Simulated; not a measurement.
**The vacancy V_Ge in ThGeO4 (I4_1/amd) at charge −3**

Aim: the structure, spin and electronic states of V_Ge in ThGeO4 (I4_1/amd) with charge −3. The model is a cell of 48 host atoms with 1 Ge taken out.

Main program and level: unnamed code; plane-wave PAW DFT, PBEsol; relaxation and single points of a defect supercell at fixed charge in a uniform background.

**1. The structure**

The cell holds 47 atoms: 8 Th, 7 Ge and 32 O. Its edges and angles: a = 9.748 Å, b = 9.748 Å, c = 10.235 Å, α = 58.3°, β = 58.3°, γ = 63.3°. It derives from ThGeO4 (space group I4_1/amd). Nearest the centre at fractional (0.500, 0.500, 0.500): O29 at 1.76 Å, O33 at 1.76 Å, O46 at 1.76 Å, O18 at 1.76 Å, Th2 at 3.27 Å, Th4 at 3.27 Å, O20 at 3.62 Å, O25 at 3.62 Å. The cell carries charge −3.

The host's dielectric constants go in as inputs: (3.93, 3.93, 4.27) for the electrons alone, (14.55, 14.55, 13.71) with the ions, from a response run on this crystal (DFPT, PBEsol) at that run's own cell.

The cell's shortest repeat is 9.7 Å.

Spin is on, and the cell's moment is fixed at 1 μB.

**2. Relaxation, PBEsol**

Random displacements of about 0.05 Å break the site symmetry at the start, so that the relaxation can reach a distorted minimum if there is one. Forces are taken at the zone centre alone. The cell holds 3 electrons more than the neutral one, with a uniform background that keeps it neutral on the whole. The electron count is odd, so at least one spin is unpaired; this run locks the moment at 1 μB.

Input file qm3_M1.relax/input.yaml:

```yaml
crystal:
  lattice:
    - [0.0, 7.23753662, 6.53044721]
    - [7.23753662, 0.0, 6.53044721]
    - [7.23753662, 7.23753662, 0.0]
  atoms:
    - { symbol: Th, position: [0.0, 0.0, 0.5] }
    - { symbol: Th, position: [0.25, 0.25, 0.75] }
    - { symbol: Th, position: [0.5, 0.5, 0.0] }
    - { symbol: Th, position: [0.75, 0.75, 0.25] }
    - { symbol: Th, position: [0.125, 0.625, 0.375] }
    - { symbol: Th, position: [0.375, 0.875, 0.625] }
    - { symbol: Th, position: [0.625, 0.125, 0.875] }
    - { symbol: Th, position: [0.875, 0.375, 0.125] }
    - { symbol: Ge, position: [0.125, 0.625, 0.875] }
    - { symbol: Ge, position: [0.375, 0.875, 0.125] }
    - { symbol: Ge, position: [0.625, 0.125, 0.375] }
    - { symbol: Ge, position: [0.875, 0.375, 0.625] }
    - { symbol: Ge, position: [0.0, 0.0, 0.0] }
    - { symbol: Ge, position: [0.25, 0.25, 0.25] }
    - { symbol: Ge, position: [0.75, 0.75, 0.75] }
    - { symbol: O, position: [0.00179468, 0.81917169, 0.18082831] }
    - { symbol: O, position: [0.25179468, 0.06917169, 0.43082831] }
    - { symbol: O, position: [0.50179468, 0.31917169, 0.68082831] }
    - { symbol: O, position: [0.75179468, 0.56917169, 0.93082831] }
    - { symbol: O, position: [0.12679468, 0.44417169, 0.87320532] }
    - { symbol: O, position: [0.37679468, 0.69417169, 0.12320532] }
    - { symbol: O, position: [0.62679468, 0.94417169, 0.37320532] }
    - { symbol: O, position: [0.87679468, 0.19417169, 0.62320532] }
    - { symbol: O, position: [0.19417169, 0.87679468, 0.30582831] }
    - { symbol: O, position: [0.44417169, 0.12679468, 0.55582831] }
    - { symbol: O, position: [0.69417169, 0.37679468, 0.80582831] }
    - { symbol: O, position: [0.94417169, 0.62679468, 0.05582831] }
    - { symbol: O, position: [0.06917169, 0.25179468, 0.24820532] }
    - { symbol: O, position: [0.31917169, 0.50179468, 0.49820532] }
    - { symbol: O, position: [0.56917169, 0.75179468, 0.74820532] }
    - { symbol: O, position: [0.81917169, 0.00179468, 0.99820532] }
    - { symbol: O, position: [0.24820532, 0.43082831, 0.25179468] }
    - { symbol: O, position: [0.49820532, 0.68082831, 0.50179468] }
    - { symbol: O, position: [0.74820532, 0.93082831, 0.75179468] }
    - { symbol: O, position: [0.99820532, 0.18082831, 0.00179468] }
    - { symbol: O, position: [0.12320532, 0.80582831, 0.69417169] }
    - { symbol: O, position: [0.37320532, 0.05582831, 0.94417169] }
    - { symbol: O, position: [0.62320532, 0.30582831, 0.19417169] }
    - { symbol: O, position: [0.87320532, 0.55582831, 0.44417169] }
    - { symbol: O, position: [0.05582831, 0.37320532, 0.62679468] }
    - { symbol: O, position: [0.30582831, 0.62320532, 0.87679468] }
    - { symbol: O, position: [0.55582831, 0.87320532, 0.12679468] }
    - { symbol: O, position: [0.80582831, 0.12320532, 0.37679468] }
    - { symbol: O, position: [0.18082831, 0.99820532, 0.81917169] }
    - { symbol: O, position: [0.43082831, 0.24820532, 0.06917169] }
    - { symbol: O, position: [0.68082831, 0.49820532, 0.31917169] }
    - { symbol: O, position: [0.93082831, 0.74820532, 0.56917169] }
  host:
    repeats: [1, 1, 1]
    atoms:
      - { symbol: Th, position: [0.0, 0.0, 0.5] }
      - { symbol: Th, position: [0.25, 0.25, 0.75] }
      # ... 46 more atoms of the perfect host
total_charge: -3
basis:
  ecutwfc: 420
  xc_grid: 2
hamiltonian:
  xc: pbesol
kpoints:
  mp_grid: { grid: [1, 1, 1] }
magnetization:
  spin_polarized: true
  initial_magnetization: 1
  spin_locking: { lock_magnetization: hard }
scf:
  occupations: { method: fixed }
  max_iter: 60
output:
  forces: true
  charged_corrections:
    epsilon: [3.93, 3.93, 4.27]
    static_epsilon: [14.55, 14.55, 13.71]
    defect_position: [0.5, 0.5, 0.5]
relax:
  f_tol: 0.02
  max_steps: 80
  random_displacement: { amplitude: 0.05, seed: 1965 }
checkpoint:
  write: "../qm3_M1.relax.run"
  compress: false
  write_wavefunctions: true
  write_every: 100000
```

On the command line:

```bash
$ dft run input.yaml --threads 4 --pin off --max-ram 7536MiB --backend cpu --events-out ev --progress --plain --runs-dir out
```

Numbers of over 12 decimals in the logs are rounded to 6 here.

Output:

```text
[... repeated set-up lines and file paths are left out, and long positions are rounded to six places ...]
Engine: dft, aarch64-unknown-linux-gnu
Pseudopotentials: kind: paw
Pseudopotential: Th, paw, valence charge 12, recommended cutoff 420 eV (normal), Th.paw
Pseudopotential: Ge, paw, valence charge 14, recommended cutoff 420 eV (normal), Ge.paw
Pseudopotential: O, paw, valence charge 6, recommended cutoff 420 eV (normal), O.paw
Functional definition: PBEsol
  exchange = pbesol_x
  correlation = pbesol_c
Crystal: 47 atoms, lattice volume = 684.155 Å³
Basis set: ecut = 420 eV, 13357 PW (Γ), exchange–correlation on 144×144×144 points (8 copies of the dense FFT grid, shifted against one another)
Bands: 242, of which v1, the nominal top of the filled ones, is band 195 counted from 1 (194 counted from 0)
Symmetry: 1 space group operations
k-points: 1
Non-local potential: Th, projectors of the file, l = 0: 3, l = 1: 2, l = 2: 2, l = 3: 3
Non-local potential: Ge, projectors of the file, l = 0: 2, l = 1: 2, l = 2: 3, l = 3: 1
Non-local potential: O, projectors of the file, l = 0: 2, l = 1: 2, l = 2: 1
PAW form: soft (Blöchl's): semilocal exchange-correlation on the pseudo side does not see the compensation charge
PAW frozen core: Th, regenerated for the run's functional, and the local potential with it (the file was generated under x = pbe(κ = 0.804, μ = 0.219515), c = pbe(β = 0.066725))
PAW frozen core: Ge, regenerated for the run's functional, and the local potential with it (the file was generated under x = pbe(κ = 0.804, μ = 0.219515), c = pbe(β = 0.066725))
PAW frozen core: O, regenerated for the run's functional, and the local potential with it (the file was generated under x = pbe(κ = 0.804, μ = 0.219515), c = pbe(β = 0.066725))
PAW one-centre angular grid: Th, 590 points (default); XC on 64 Gauss nodes
PAW one-centre angular grid: Ge, 590 points (default); XC on 64 Gauss nodes
PAW one-centre angular grid: O, 110 points (default); XC on 64 Gauss nodes
Initial density: superposition of atomic densities (chi_scale 0.1, normalization cell, long waves kept (reshape's long-wave potential 0.15 eV rms))
Starting moments: Σ|m| = 1 μB on 47 of 47 sites
Initial wavefunctions: pseudopotential atomic-orbital guess
Functional: x = pbesol(κ = 0.804, μ = 0.123457), c = pbesol(β = 0.046)
SCF iter   1: F=—  HF=-152197.313054 eV  |F-HF|=—  |Δ(HF+E_count)|=         —  Δρ=3.46e-2 (↑3.00e-2 ↓3.46e-2)  dr2=4.93e1  dr2_m=3.63e-1  M=1.000 μB ∫|m|=1.076 μB  β_m=0.30  ethr=3.10e-3  ⟨swp⟩=4.0  Hψ=1572  notcnv=0  defer=74
preconditioner: auto → Resta (q_TF=auto, 2.483 Å⁻¹)  ε∞=4.8  [insulator: Δε(μ)=0.098 eV  Ē_g=14.094 eV  n_scr=172 (ndim 8)  ℏωp=27.4 eV  f_vac=0.001  ε∞_Penn≈4.8]
spin=Collinear: Resta preconditioning applied to the charge; magnetization (m = ρ↑ − ρ↓) channel mixes plain (no charge-response kernel on spin).
SCF iter   2: F=—  HF=-152190.651408 eV  |F-HF|=—  |Δ(HF+E_count)|=    6.66e0  Δρ=2.55e-2 (↑2.12e-2 ↓2.55e-2)  dr2=2.18e1  dr2_m=3.75e-1  M=1.000 μB ∫|m|=1.104 μB  β_m=0.47  ethr=3.10e-3  ⟨swp⟩=3.0  Hψ=744  notcnv=0  defer=82
SCF iter   3: F=—  HF=-152188.341839 eV  |F-HF|=—  |Δ(HF+E_count)|=    2.31e0  Δρ=2.99e-2 (↑1.56e-2 ↓2.99e-2)  dr2=1.58e1  dr2_m=5.88e-1  M=1.000 μB ∫|m|=1.171 μB  β_m=0.43  ethr=3.10e-3  ⟨swp⟩=4.5  Hψ=637  notcnv=0  defer=88
SCF iter   4: F=—  HF=-152186.100572 eV  |F-HF|=—  |Δ(HF+E_count)|=    2.24e0  Δρ=1.68e-2 (↑6.37e-3 ↓1.68e-2)  dr2=2.82e0  dr2_m=3.96e-1  M=1.000 μB ∫|m|=1.197 μB  β_m=0.47  ethr=3.10e-3  ⟨swp⟩=4.0  Hψ=746  notcnv=0  defer=88
SCF iter   5: F=—  HF=-152186.096671 eV  |F-HF|=—  |Δ(HF+E_count)|=   3.90e-3  Δρ=1.42e-2 (↑5.23e-3 ↓1.42e-2)  dr2=2.52e0  dr2_m=2.01e-1  M=1.000 μB ∫|m|=1.156 μB  β_m=0.40  ethr=7.24e-4  ⟨swp⟩=2.5  Hψ=772  notcnv=0  defer=91
SCF iter   6: F=—  HF=-152185.945973 eV  |F-HF|=—  |Δ(HF+E_count)|=   1.51e-1  Δρ=1.32e-2 (↑2.52e-3 ↓1.32e-2)  dr2=1.64e0  dr2_m=2.64e-1  M=1.000 μB ∫|m|=1.194 μB  β_m=0.43  ethr=6.49e-4  ⟨swp⟩=2.0  Hψ=601  notcnv=0  defer=91
SCF iter   7: F=—  HF=-152185.911895 eV  |F-HF|=—  |Δ(HF+E_count)|=   3.41e-2  Δρ=9.77e-3 (↑1.89e-3 ↓9.77e-3)  dr2=1.03e0  dr2_m=1.28e-1  M=1.000 μB ∫|m|=1.186 μB  β_m=0.45  ethr=4.21e-4  ⟨swp⟩=2.0  Hψ=544  notcnv=0  defer=91
SCF iter   8: F=—  HF=-152186.016449 eV  |F-HF|=—  |Δ(HF+E_count)|=   1.05e-1  Δρ=1.61e-2 (↑7.46e-4 ↓1.61e-2)  dr2=2.28e0  dr2_m=4.00e-1  M=1.000 μB ∫|m|=1.256 μB  β_m=0.36  ethr=2.66e-4  ⟨swp⟩=2.0  Hψ=601  notcnv=0  defer=91  recentre
SCF iter   9: F=—  HF=-152185.952228 eV  |F-HF|=—  |Δ(HF+E_count)|=   6.42e-2  Δρ=1.43e-2 (↑7.64e-4 ↓1.43e-2)  dr2=1.79e0  dr2_m=3.24e-1  M=1.000 μB ∫|m|=1.234 μB  β_m=0.68  ethr=2.66e-4  ⟨swp⟩=2.0  Hψ=463  notcnv=0  defer=90
SCF iter  10: F=—  HF=-152185.910946 eV  |F-HF|=—  |Δ(HF+E_count)|=   4.13e-2  Δρ=5.14e-3 (↑1.14e-3 ↓5.14e-3)  dr2=1.97e-1  dr2_m=4.04e-2  M=1.000 μB ∫|m|=1.163 μB  β_m=0.56  ethr=2.66e-4  ⟨swp⟩=2.0  Hψ=476  notcnv=0  defer=91
SCF iter  11: F=—  HF=-152185.927608 eV  |F-HF|=—  |Δ(HF+E_count)|=   1.67e-2  Δρ=1.04e-2 (↑6.90e-4 ↓1.04e-2)  dr2=9.65e-1  dr2_m=1.74e-1  M=1.000 μB ∫|m|=1.211 μB  β_m=0.48  ethr=5.08e-5  ⟨swp⟩=2.0  Hψ=429  notcnv=0  defer=91  recentre
SCF iter  12: F=—  HF=-152185.914023 eV  |F-HF|=—  |Δ(HF+E_count)|=   1.36e-2  Δρ=8.53e-3 (↑3.44e-4 ↓8.53e-3)  dr2=6.43e-1  dr2_m=1.15e-1  M=1.000 μB ∫|m|=1.193 μB  β_m=0.38  ethr=5.08e-5  ⟨swp⟩=1.5  Hψ=462  notcnv=0  defer=90
SCF iter  13: F=—  HF=-152185.921772 eV  |F-HF|=—  |Δ(HF+E_count)|=   7.75e-3  Δρ=1.03e-2 (↑3.07e-4 ↓1.03e-2)  dr2=9.41e-1  dr2_m=1.67e-1  M=1.000 μB ∫|m|=1.200 μB  β_m=0.69  ethr=5.08e-5  ⟨swp⟩=2.0  Hψ=514  notcnv=0  defer=91
SCF iter  14: F=—  HF=-152185.914530 eV  |F-HF|=—  |Δ(HF+E_count)|=   7.24e-3  Δρ=7.12e-3 (↑3.26e-4 ↓7.12e-3)  dr2=4.60e-1  dr2_m=7.70e-2  M=1.000 μB ∫|m|=1.179 μB  β_m=0.68  ethr=5.08e-5  ⟨swp⟩=2.0  Hψ=404  notcnv=0  defer=91
SCF iter  15: F=—  HF=-152185.914482 eV  |F-HF|=—  |Δ(HF+E_count)|=   4.83e-5  Δρ=6.92e-3 (↑1.06e-4 ↓6.92e-3)  dr2=4.21e-1  dr2_m=7.50e-2  M=1.000 μB ∫|m|=1.181 μB  β_m=0.44  ethr=5.08e-5  ⟨swp⟩=2.0  Hψ=405  notcnv=0  defer=87
SCF iter  16: F=—  HF=-152185.910862 eV  |F-HF|=—  |Δ(HF+E_count)|=   3.62e-3  Δρ=3.50e-3 (↑1.22e-4 ↓3.50e-3)  dr2=9.80e-2  dr2_m=1.95e-2  M=1.000 μB ∫|m|=1.167 μB  β_m=0.72  ethr=5.08e-5  ⟨swp⟩=1.0  Hψ=402  notcnv=0  defer=87
SCF iter  17: F=-152185.900865 eV  HF=-152185.911212 eV  |F-HF|=1.03e-2  |Δ(HF+E_count)|=   3.50e-4  Δρ=1.89e-3 (↑1.21e-4 ↓1.89e-3)  dr2=1.68e-2  dr2_m=5.81e-3  M=1.000 μB ∫|m|=1.165 μB  β_m=0.38  ethr=2.52e-5  ⟨swp⟩=1.0  Hψ=461  notcnv=0  defer=87
[...]
SCF iter   2: F=—  HF=-152189.803047 eV  |F-HF|=—  |Δ(HF+E_count)|=   3.96e-3  Δρ=5.61e-3 (↑2.02e-4 ↓5.61e-3)  dr2=3.15e-1  dr2_m=4.75e-2  M=1.000 μB ∫|m|=1.137 μB  β_m=0.30  ethr=1.04e-6  ⟨swp⟩=2.0  Hψ=644  notcnv=0  defer=82
SCF iter   3: F=—  HF=-152189.799138 eV  |F-HF|=—  |Δ(HF+E_count)|=   3.91e-3  Δρ=4.84e-4 (↑1.34e-4 ↓4.84e-4)  dr2=2.22e-3  dr2_m=3.52e-4  M=1.000 μB ∫|m|=1.126 μB  β_m=0.33  ethr=1.04e-6  ⟨swp⟩=2.0  Hψ=602  notcnv=0  defer=82
SCF iter   4: F=—  HF=-152189.799123 eV  |F-HF|=—  |Δ(HF+E_count)|=   1.48e-5  Δρ=7.38e-5 (↑2.69e-5 ↓7.38e-5)  dr2=5.81e-5  dr2_m=7.93e-6  M=1.000 μB ∫|m|=1.126 μB  β_m=0.35  ethr=5.71e-7  ⟨swp⟩=1.0  Hψ=402  notcnv=0  defer=82
SCF iter   5: F=—  HF=-152189.800163 eV  |F-HF|=—  |Δ(HF+E_count)|=   1.04e-3  Δρ=2.56e-5 (↑1.38e-5 ↓2.56e-5)  dr2=7.78e-6  dr2_m=7.09e-7  M=1.000 μB ∫|m|=1.126 μB  β_m=0.38  ethr=1.49e-8  ⟨swp⟩=2.0  Hψ=600  notcnv=0  defer=82
SCF iter   6: F=—  HF=-152189.800163 eV  |F-HF|=—  |Δ(HF+E_count)|=   6.80e-8  Δρ=9.01e-6 (↑6.49e-6 ↓9.01e-6)  dr2=1.38e-6  dr2_m=6.31e-8  M=1.000 μB ∫|m|=1.126 μB  β_m=0.40  ethr=2.00e-9  ⟨swp⟩=2.0  Hψ=601  notcnv=0  defer=82
SCF iter   7: F=—  HF=-152189.800164 eV  |F-HF|=—  |Δ(HF+E_count)|=   3.19e-7  Δρ=3.06e-6 (↑2.82e-6 ↓3.06e-6)  dr2=1.81e-7  dr2_m=9.55e-9  M=1.000 μB ∫|m|=1.126 μB  β_m=0.53  ethr=3.54e-10  ⟨swp⟩=2.0  Hψ=643  notcnv=0  defer=82
SCF iter   8: F=—  HF=-152189.800164 eV  |F-HF|=—  |Δ(HF+E_count)|=   1.79e-7  Δρ=3.58e-6 (↑1.42e-6 ↓3.58e-6)  dr2=1.28e-7  dr2_m=1.86e-8  M=1.000 μB ∫|m|=1.126 μB  β_m=0.57  ethr=2.57e-11  ⟨swp⟩=3.0  Hψ=1266  notcnv=0
iter 9 did not close the SCF: its close was put off for a magnetic moment that had not settled (scf_convergence_deferred on its scf_iter line)
SCF iter   9: F=-152189.800164 eV  HF=-152189.800164 eV  |F-HF|=2.31e-8  |Δ(HF+E_count)|=   1.77e-8  Δρ=1.57e-6 (↑6.71e-7 ↓1.57e-6)  dr2=3.30e-8  dr2_m=2.33e-9  M=1.000 μB ∫|m|=1.126 μB  β_m=0.45  ethr=2.57e-11  ⟨swp⟩=3.5  Hψ=1075  notcnv=0
iter 10 did not close the SCF: its close was put off for a magnetic moment that had not settled (scf_convergence_deferred on its scf_iter line)
SCF iter  10: F=-152189.800164 eV  HF=-152189.800164 eV  |F-HF|=2.21e-9  |Δ(HF+E_count)|=  9.90e-10  Δρ=7.10e-7 (↑2.92e-7 ↓7.10e-7)  dr2=5.80e-9  dr2_m=6.97e-10  M=1.000 μB ∫|m|=1.126 μB  β_m=0.50  ethr=8.49e-12  ⟨swp⟩=1.0  Hψ=1089  notcnv=0
SCF iter  11: F=-152189.800164 eV  HF=-152189.800164 eV  |F-HF|=1.16e-10  |Δ(HF+E_count)|=   1.22e-9  Δρ=2.83e-7 (↑1.65e-7 ↓2.83e-7)  dr2=1.06e-9  dr2_m=1.13e-10  M=1.000 μB ∫|m|=1.126 μB  ethr=1.49e-12  ⟨swp⟩=1.0  Hψ=1031  notcnv=0
SCF 8 converged in 11 iterations: F = -152189.800164 eV  dr2 = 1.06e-9
relax step   8: F+E_penalty+E_count = -152189.80016371 eV  Δ(F+E_penalty+E_count) = -2.111e-4 eV  max|allowed force component| = 7.959e-3 eV/Å  Δτ_max = 0.0092 Å  (11 SCF iters, accepted)
NSCF: frozen V_eff on 1 k-points
the band table was solved once a step of the walk had ended and its energy, with any forces and stress, was formed, with the checks that follow a solve (2303 applications of the Hamiltonian). They found nothing against the state; [...]
SCF converged after 11 iterations
Stability checked in part: among states of this total moment the steps that led to this state did not find it unstable. No probe was made; neither looks for a lower state of another moment (fixed_total_moment; see scf.lower_state_search)
Magnetization: 1.0000 μB (195.0000 up, 194.0000 down)
Absolute magnetization: 1.1310 μB (∫|ρ↑−ρ↓|, with the PAW one-centre terms)
Spin contamination: 0.0019 ħ² per cell (⟨S²⟩ above its minimum at these occupations)
Per-site moments (μB) at R_I (Å): [(0.000164697, 0.955764), (4.341704372226962e-6, 0.929103), (6.391691702588997e-5, 0.955229), [... 44 left out ...]
Free energy (F): -152189.800164 eV
Harris-Foulkes:  -152189.800164 eV  (|F-HF|=1.16e-10)
Internal energy: -152189.800164 eV  (E = F + TS)
E sigma→0 (E₀):  -152189.800164 eV
Fermi energy:    7.953038 (↑ 7.704129, ↓ 7.953038) eV
--- Per-component energies (eV) ---
  E_band       = -1552.791896
  E_kinetic    = 8262.027370
  E_local      = -35259.430015  (includes V_loc(G=0)·N_el)
  E_nonlocal   = 5824.822068
  E_hartree    = 14160.435393
  E_xc         = -5980.647426
  E_vxc        = -4914.072062  (∫ρ·V_xc dr)
  E_paw        = -113764.785821  (= ΣΔE_a)
  E_vpaw       = -3787.089211  (= ΣTr[D̂ρ^β])
  E_aug_tail   = 0.079312  (compensation charges beyond the density's cutoff)
  E_ewald      = -25440.954439
  E_core_change = 8.653395  (= ΣΔE_core)
  E_smearing   = -0.000000  (= −TS)
  E_closure    = 0.000000  (closes the sum)
  E_deformation_potential = -50.335305  (in the stress; not in F)
  Σ components = -152189.800164   (vs F -152189.800164, Δ=0.00e0)
--- Forces (eV/Å), atoms counted from 1 ---
  atom   1  Th    -0.00136001    -0.00213818     0.00210106
  atom   2  Th    -0.00021749     0.00795911     0.00499863
  [... 1 atom left out ...]
  atom   4  Th     0.00119262     0.00209766     0.00346553
  [... 13 atoms left out ...]
  atom  18  O     -0.00043455     0.00099915     0.00080163
  [... 1 atom left out ...]
  atom  20  O      0.00273701    -0.00172961     0.00306308
  [... 4 atoms left out ...]
  atom  25  O     -0.00295878    -0.00042927     0.00011961
  [... 3 atoms left out ...]
  atom  29  O      0.00122657    -0.00062524     0.00211492
  [... 3 atoms left out ...]
  atom  33  O     -0.00296199    -0.00386145    -0.00263970
  [... 5 atoms left out ...]
  atom  39  O      0.00098253     0.00036608    -0.00242049
  [... 2 atoms left out ...]
  atom  42  O     -0.00219089     0.00133441    -0.00135511
  [... 3 atoms left out ...]
  atom  46  O      0.00376140     0.00141087    -0.00366334
  [... 1 atom left out ...]
  max |Σ_I F_I| component: 2.15e-5 eV/Å
--- Charged-cell corrections in eV (Makov–Payne, q = -3.000 e, ε = [14.550, 14.550, 13.710]) ---
  F (periodic)     = -152189.800164  (uncorrected; the corrections below are reported, never added to it)
  E_corr1          = +1.488938  (monopole, q²α_M/2ε̄L, of the cell on which ε is isotropic)
  F Makov-Payne    = -152188.311226  (F + E_corr1; no measured alignment; for a localised charge, not one spread in a band: unchecked)
  no potential alignment in this run, which stands beside a crystal: run the host's input off dft write-host-input, and read the two finished runs by dft place-levels (neither reads a slab, a wire or a sheet, whose cell leaves a vacuum)
--- Band table (eV) ---
  k-point 0 ↑: bands = ["-29.3948", "-29.3838", "-28.8446", "-28.8405", [... 234 left out ...] "13.6107", "13.6411", "13.6469", "13.6539"]
  k-point 0 ↓: bands = ["-29.3947", "-29.3837", "-28.8278", "-28.8232", [... 234 left out ...] "13.6158", "13.6524", "13.6549", "13.6599"]
--- Relaxed structure (8 steps of the walk, 7 accepted, 0 SCFs on fresh bases) ---
  F+E_penalty+E_count = -152189.80016371 eV   max|allowed force component| = 7.959e-3 eV/Å
  atoms:
    - { symbol: Th, position: [0.000403, -0.000562, 0.500047] }
    - { symbol: Th, position: [0.262439, 0.261470, 0.737983] }
    [... 1 atom left out ...]
    - { symbol: Th, position: [0.738280, 0.737268, 0.262188] }
    [... 13 atoms left out ...]
    - { symbol: O, position: [0.492034, 0.295497, 0.709142] }
    [... 1 atom left out ...]
    - { symbol: O, position: [0.126527, 0.448206, 0.871923] }
    [... 4 atoms left out ...]
    - { symbol: O, position: [0.449293, 0.125553, 0.553252] }
    [... 3 atoms left out ...]
    - { symbol: O, position: [0.296464, 0.491059, 0.503342] }
    [... 3 atoms left out ...]
    - { symbol: O, position: [0.509123, 0.703139, 0.497078] }
    [... 5 atoms left out ...]
    - { symbol: O, position: [0.874596, 0.550368, 0.446638] }
    [... 2 atoms left out ...]
    - { symbol: O, position: [0.551290, 0.873650, 0.128423] }
    [... 3 atoms left out ...]
    - { symbol: O, position: [0.704283, 0.508007, 0.290724] }
    [... 1 atom left out ...]
```

Run time: 2.2 min. Hardware: 4 threads of Arm Neoverse V1, shared host; peak memory 1.4 GiB; 8.7 min of CPU time.

Relaxation path:

```tsv
step	energy less that of the first step (eV)	largest force component (eV/Å)
1	0.0000	4.8471
2	-3.3717	1.6754
3	-3.8616	0.2317
4	-3.8838	0.1285
5	-3.8729	0.1091
6	-3.8878	0.0292
7	-3.8882	0.0106
8	-3.8884	0.0080
```

Relaxation step 5 was tried and not accepted.

The atoms that moved most (Å, from the sites as typed, ahead of the random displacement, the mean shift of all atoms taken out):

```tsv
atom	dx	dy	dz	length
O33	0.131	0.041	0.218	0.258
O46	-0.131	-0.040	0.218	0.258
O18	0.037	0.131	-0.217	0.257
O29	-0.037	-0.131	-0.217	0.256
Th4	0.000	0.000	-0.159	0.159
Th2	0.000	0.000	0.157	0.157
O37	-0.014	0.013	-0.103	0.105
O22	0.014	-0.012	0.103	0.104
```

The largest force component ends at 0.0080 eV/Å, within the tolerance of 0.02 eV/Å. The energy fell by 3.89 eV, counted from the randomly displaced start.

Neighbours of the ideal centre at the end:

```tsv
atom	distance (Å)
O33	2.006
O29	2.007
O46	2.011
O18	2.012
Th4	3.106
Th2	3.109
O42	3.616
O20	3.617
O39	3.620
O25	3.621
```

(Part 1 of 2 ends here.)

[Logs are printed without paths, hosts, clocks, repeated set-up lines and the standing remarks that a program may print on its own settings, such as how far it seeks lower states.]

[Hosts, paths, dates, database ids (printed as entryN), source tags and the programs' standing remarks are cut or masked in the printed files.]

[A defect's name tells the site on which it was built; relaxed atoms can leave that site.]

[For some hosts the program warned that the k-mesh of the response run may be too coarse for force constants and the static dielectric constant; such warnings are not shown here.]
